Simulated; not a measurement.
# Charge state +1 of Y_Al in AlN (F-43m), part 2 of 2

Aim: the structure, spin and electronic states of Y_Al in AlN (F-43m) with charge +1. The model is a cell of 54 host atoms with 1 Al taken out and 1 Y put in.

Plane-wave PAW DFT, r2SCAN; relaxation and single points of a defect supercell at fixed charge in a uniform background.

So far: The starting structure; Relaxation, r2SCAN.

**3. Single point on the relaxed structure**

Level of this step: plane-wave PAW DFT, r2SCAN; single point of a charged defect supercell on the structure relaxed with r2SCAN; PAW set soft_1.

The relaxed structure is kept and the sampling changed to a 2×2×2 shifted mesh. This run also reports how far each state near the gap is spread, and the spin density at the nuclei.

The sampling is now a 2×2×2 shifted mesh.

qp1_M1.point/input.yaml reads:

```yaml
crystal:
  checkpoint: "../qp1_M1.relax.run"
  host: checkpoint
total_charge: 1
basis:
  ecutwfc: 500
  xc_grid: 2
hamiltonian:
  xc: r2scan
  pseudopotentials: { kind: paw, paw: { folder: soft_1 } }
kpoints:
  mp_grid: { grid: [2, 2, 2], shift: [0.5, 0.5, 0.5] }
magnetization:
  spin_polarized: true
  initial_magnetization: 1
  spin_locking: { lock_magnetization: hard }
scf:
  occupations: { method: fermi_dirac, width: 0.01 }
  max_iter: 60
output:
  forces: true
  eigenvalues: true
  charged_corrections:
    epsilon: 4.64
    static_epsilon: 8.51
    defect_position: [0.333333, 0.666667, 0.666667]
  eigenstates: { localisation: true }
  populations: true
  efg: {}
checkpoint:
  read: "../qp1_M1.relax.run"
  write: "../qp1_M1.point.run"
  compress: false
  write_wavefunctions: false
  write_every: 100000
```

The run is started by

```console
$ dft run input.yaml --threads 4 --pin off --max-ram 7536MiB --backend cpu --events-out ev --progress --plain --runs-dir out
```

Numbers of over 12 decimals in the logs are rounded to 6 here.

The program printed:

```text
[...]
crystal.checkpoint: the structure is that of <dir>, a `relax` run, at its step 8: its result, under r2scan at a charge of 1 e; 54 atoms read, 0 with a starting moment; crystal.structure_sha256 for this input is
Y: output.efg is read without spin–orbit coupling, which moves field gradients at and beside such atoms by some per cent and up to a factor of two; PAW files take it under magnetization.noncollinear and magnetization.spin_orbit
[...]
Crystal: 54 atoms, lattice volume = 563.102 Å³
Basis set: ecut = 500 eV, 14331 PW (Γ), exchange–correlation on 144×144×144 points (8 copies of the dense FFT grid, shifted against one another)
Bands: 166, of which v1, the nominal top of the filled ones, is band 112 counted from 1 (111 counted from 0)
Symmetry: 1 space group operations
[...]
k-points: 4 of 8 (time reversal used)
[...]
Stability of the state it starts from, as read at its close in the collinear treatment: not read, because the mixer in use, unlike msr1, does not test its closes by its own steps (another_mixer); its run was given moments
Starting moments: Σ|m| = 1 μB on 54 of 54 sites; this step starts from the density that it was given
[...]
SCF iter  11: F=-28392.502794 eV  HF=-28392.502794 eV  |F-HF|=6.04e-10  |Δ(HF+E_count)|=   1.79e-8  Δρ=1.44e-6 (↑1.20e-6 ↓1.44e-6)  dr2=2.42e-8  dr2_τ=3.32e-10  dr2_m=6.04e-10  M=1.000 μB ∫|m|=1.140 μB  ethr=4.48e-11  ⟨swp⟩=7.6  Hψ=4565  notcnv=0
SCF 1 converged in 11 iterations: F = -28392.502794 eV  dr2 = 2.42e-8
[...]
this state was not tested for a lower state beside it, because the mixer in use, unlike msr1, does not test its closes by its own steps (another_mixer; see scf.mixing.algorithm and scf.lower_state_search)
SCF converged after 11 iterations
Magnetization: 1.0000 μB (112.0000 up, 111.0000 down)
Absolute magnetization: 1.1416 μB (∫|ρ↑−ρ↓|, with the PAW one-centre terms)
[...]
Per-site moments (μB) at R_I (Å): [(8.33322746573158e-6, 0.777814), (0.0011094, 0.779028), (8.242579522237351e-6, 0.778071), [... 51 left out ...]
Free energy (F): -28392.502794 eV
[...]
Internal energy: -28392.502794 eV  (E = F + TS)
E sigma→0 (E₀):  -28392.502794 eV
Fermi energy:    7.482587 (↑ 9.224488, ↓ 7.482587) eV
[...]
--- Forces (eV/Å), atoms counted from 1 ---
  atom   1  Al     0.04519835     0.04261150     0.04963811
  atom   2  N     -0.03817281    -0.03696563    -0.04911365
  [... 15 atoms left out ...]
  atom  18  N     -0.11401204     0.02306670    -0.13152123
  [... 2 atoms left out ...]
  atom  21  Al     0.01624418     0.04720125     0.04726085
  [... 1 atom left out ...]
  atom  23  Al     0.05704266     0.02250431     0.07433384
  [... 6 atoms left out ...]
  atom  30  N      0.12723696    -0.17577805    -0.24687936
  [... 2 atoms left out ...]
  atom  33  Al     0.03277836     0.05019774     0.05133521
  atom  34  N     -0.01009907    -0.18310324    -0.04387596
  atom  35  Y      0.04801598     0.19869475     0.32724034
  atom  36  N     -0.05915367    -0.05236595    -0.03327062
  [... 14 atoms left out ...]
  atom  51  Al     0.03829775     0.07921869     0.03638042
  [... 1 atom left out ...]
  atom  53  Al     0.01158401     0.06379965     0.05202892
  [... 1 atom left out ...]
  max |Σ_I F_I| component: 4.03e-2 eV/Å
--- PAW observables at the nuclei: V_zz in 10²¹ V/m², potentials from the cell's mean, atoms counted from 1 ---
  [... 34 lines on atoms farther from the defect left out ...]
  atom  18  N  V_zz =    +5.801718   η = 0.0590   by run symmetry: allowed
            electrostatic potential = -515.988987 V   contact ρ = 1413.494873 e/Å³   contact ρ_s (e/Å³): all electrons +0.687572, valence +1.288351
  [... 4 lines on atoms farther from the defect left out ...]
  atom  21  Al V_zz =    -0.747571   η = 0.6707   by run symmetry: allowed
[...]
atom  23  Al V_zz =    -0.586948   η = 0.9310   by run symmetry: allowed
[...]
atom  30  N  V_zz =    -1.994843   η = 0.0235   by run symmetry: allowed
[...]
atom  33  Al V_zz =    -0.906010   η = 0.3262   by run symmetry: allowed
[...]
atom  34  N  V_zz =    -2.198846   η = 0.0263   by run symmetry: allowed
[...]
atom  35  Y  V_zz =    -2.667445   η = 0.6065   by run symmetry: allowed
[...]
atom  36  N  V_zz =    -2.017968   η = 0.0665   by run symmetry: allowed
[...]
atom  51  Al V_zz =    -0.767996   η = 0.1157   by run symmetry: allowed
[...]
atom  53  Al V_zz =    -0.752067   η = 0.2328   by run symmetry: allowed
[...]
--- Charged-cell corrections in eV (Makov–Payne, q = +1.000 e, ε = 4.640 of the electrons, 8.510 with the ions) ---
[...]
E_corr1          = +0.542727  (monopole, q²α_M/2εL)
  F Makov-Payne    = n/a  (the rows are of the electrons' constant alone; dft place-levels tells what screens the charge)
[...]
--- Band table (eV; the first three rows and the last of 8) ---
[...]
[... further k-points left out ...]
--- Löwdin populations: 54 sites ---
  site symbol       q [e]    m [muB]
     0     Al      1.8762     0.0000
     1      N      6.0372     0.0016
  [... 15 atoms left out ...]
    17      N      5.7703     0.5640
  [... 2 atoms left out ...]
    20     Al      1.8831    -0.0007
  [... 1 atom left out ...]
    22     Al      1.8825    -0.0007
  [... 6 atoms left out ...]
    29      N      5.9341     0.0871
  [... 2 atoms left out ...]
    32     Al      1.8829    -0.0008
    33      N      5.9491     0.0392
    34      Y     10.0378     0.0570
    35      N      5.9561     0.0309
  [... 14 atoms left out ...]
    50     Al      1.8815    -0.0010
  [... 1 atom left out ...]
    52     Al      1.8817    -0.0008
  [... 1 atom left out ...]
  spilling = 0.007573 (of n_electrons = 223.000000)
```

Run time: 1.9 min. Hardware: 4 threads of Arm Neoverse V1, shared host; peak memory 3 GiB; 7.4 min of CPU time.

In the SCF lines HF is the Harris–Foulkes energy and dr2 the Hartree energy of the density residual, in eV; the loop may stop once dr2 is under the threshold and the program's other checks hold. Hψ counts applications of the Hamiltonian.

Under r2SCAN at a 2×2×2 shifted mesh the largest force component on this structure is 0.33 eV/Å, so it isn't at rest in these settings.

From eigenstates.tsv, first k-point; energies on the run's zero. The participation number counts the atoms that a state is spread over, of 54; bands count from 0.

```
spin  band  energy (eV)  occupation  participation  largest share on  share
down   105        6.728        1.00           28.7               N12   0.07
down   106        6.746        1.00           30.0               N28   0.08
down   107        6.941        1.00           27.0               N34   0.08
down   108        6.973        1.00           22.5               N36   0.14
down   109        6.985        1.00           15.4               N36   0.21
down   110        7.106        1.00           10.7               N30   0.20
down   111        7.756        0.00            4.7               N18   0.42
down   112       11.970        0.00           36.0               Y35   0.10
down   113       12.111        0.00           39.1               Y35   0.09
down   114       12.149        0.00           42.4               Y35   0.08
down   115       12.330        0.00           52.3               Y35   0.03
  up   106        6.710        1.00           27.4               N16   0.08
  up   107        6.793        1.00           19.2               N36   0.16
  up   108        6.902        1.00           18.3               N34   0.16
  up   109        6.935        1.00           25.2               N36   0.09
  up   110        6.999        1.00           25.5               N34   0.10
  up   111        7.045        1.00           12.4               N30   0.23
  up   112       11.952        0.00           35.2               Y35   0.10
  up   113       12.091        0.00           38.2               Y35   0.10
  up   114       12.130        0.00           40.4               Y35   0.09
  up   115       12.303        0.00           52.1               Y35   0.03
  up   116       12.657        0.00           27.2               Y35   0.14
```

Under r2SCAN at the first k-point of a 2×2×2 shifted mesh, the highest filled state is spin down, spread over 11 of 54 atoms, and the lowest empty one, 0.65 eV above it, is spin down, spread over 5 of 54 atoms.

Valence electrons by atom (Löwdin), nearest atoms first, with the excess over far atoms of the same element, which can also hold differences between inequivalent host sites (the log counts sites from 0):

```
atom  distance from the centre (Å)  electrons  excess
 Y35                          0.19     10.038       -
 N36                          2.04      5.956  -0.082
 N34                          2.04      5.949  -0.089
 N30                          2.14      5.934  -0.104
 N18                          2.33      5.770  -0.268
Al53                          3.10      1.882   0.008
Al51                          3.10      1.882   0.008
Al21                          3.10      1.883   0.010
```

The largest moments in the atoms' spheres: N18 0.42, N42 0.08, N30 0.06, N50 0.05, N54 0.05, Y35 0.04 μB.

Contact couplings A = (2/3) μ0 ge μB gN μN ρs / (2S h), for each element's most abundant magnetic isotope:

```
atom  isotope  distance from the centre (Å)  contact spin density (e/Å³)  A (MHz)
 N18      14N                          2.33                        0.688     32.9
 Al5     27Al                          3.20                       -0.130    -22.4
Al13     27Al                          3.22                       -0.123    -21.3
Al17     27Al                          3.22                       -0.122    -21.0
 Y35      89Y                          0.19                        0.588    -19.2
Al37     27Al                          5.33                      -0.0294     -5.1
Al41     27Al                          5.34                      -0.0280     -4.8
 N42      14N                          4.76                       0.0825      4.0
Al29     27Al                          3.16                      -0.0213     -3.7
Al25     27Al                          3.16                      -0.0212     -3.7
```

From the caveats of place-levels on the r2SCAN run of this state at a 2×2×2 shifted mesh, each cut to its opening words:

- charge +1 (1 μB): it parts from the run at its places by a charge that spreads by about 1.9 Å along one vector (1.3 Å or more is wide), by its potential at epsilon 4.64, taken [...]
- charge +1 (1 μB): flagged: stability check not made

**4. What came out**

```
charge                                                                 : +1
total moment                                                           : 1.00 μB, locked in the input
energy gained in the first finished relaxation of this state as set up : 4.85 eV, from the randomly displaced start
largest displacement from the ideal sites                              : 0.45 Å
neighbours of Y35                                                      : N 2.13, N 2.13, N 2.15, N 2.17, Al 3.05, Al 3.07, Al 3.08, Al 3.10, Al 3.12, Al 3.12 Å
correction by place-levels, image charge and alignment (r2SCAN)        : 0.63 eV
move of Y35 off its site                                               : 0.19 Å
highest filled state at the first k-point                              : spin down, spread over 11 of 54 atoms
lowest empty state at the first k-point                                : 0.65 eV above it, spin down, spread over 5 of 54 atoms
largest moment in an atom's sphere                                     : 0.42 μB on N18
```

In words: At charge +1 the cell relaxes by 4.85 eV from its start (a figure that depends in part on that start) in its first finished relaxation; after the last one (r2SCAN) atoms stand up to 0.45 Å from the ideal sites; at the first k-point the highest filled state is spread over 11 of 54 atoms and the lowest empty one lies 0.65 eV above it. place-levels (r2SCAN) holds charge +1 at 1 μB, and puts (+1/0) at 0.13 eV above the valence top, with a gap of 3.92 eV. The energy fell by 4.854 eV from the randomly displaced start; against the sites as typed, N18 ends farthest off, by 0.45 Å, once the mean shift is taken out. Against a neutral run at the same places, place-levels reads the difference in charge as wide (1.91 Å where it is widest against the cell, wide from 1.31 Å); the carrier so read can be that of either run. What this leaves open: r2SCAN makes the gap too small and tends to spread out bound carriers; force components of up to 0.33 eV/Å remain in a run at the final settings.

[Logs are printed without paths, hosts, clocks, repeated set-up lines and the standing remarks that a program may print on its own settings, such as how far it seeks lower states.]

[Hosts, paths, dates, database ids (printed as entryN), source tags and the programs' standing remarks are cut or masked in the printed files.]

[A defect's name tells the site on which it was built; relaxed atoms can leave that site.]

[For some hosts the program warned that the k-mesh of the response run may be too coarse for force constants and the static dielectric constant; such warnings are not shown here.]
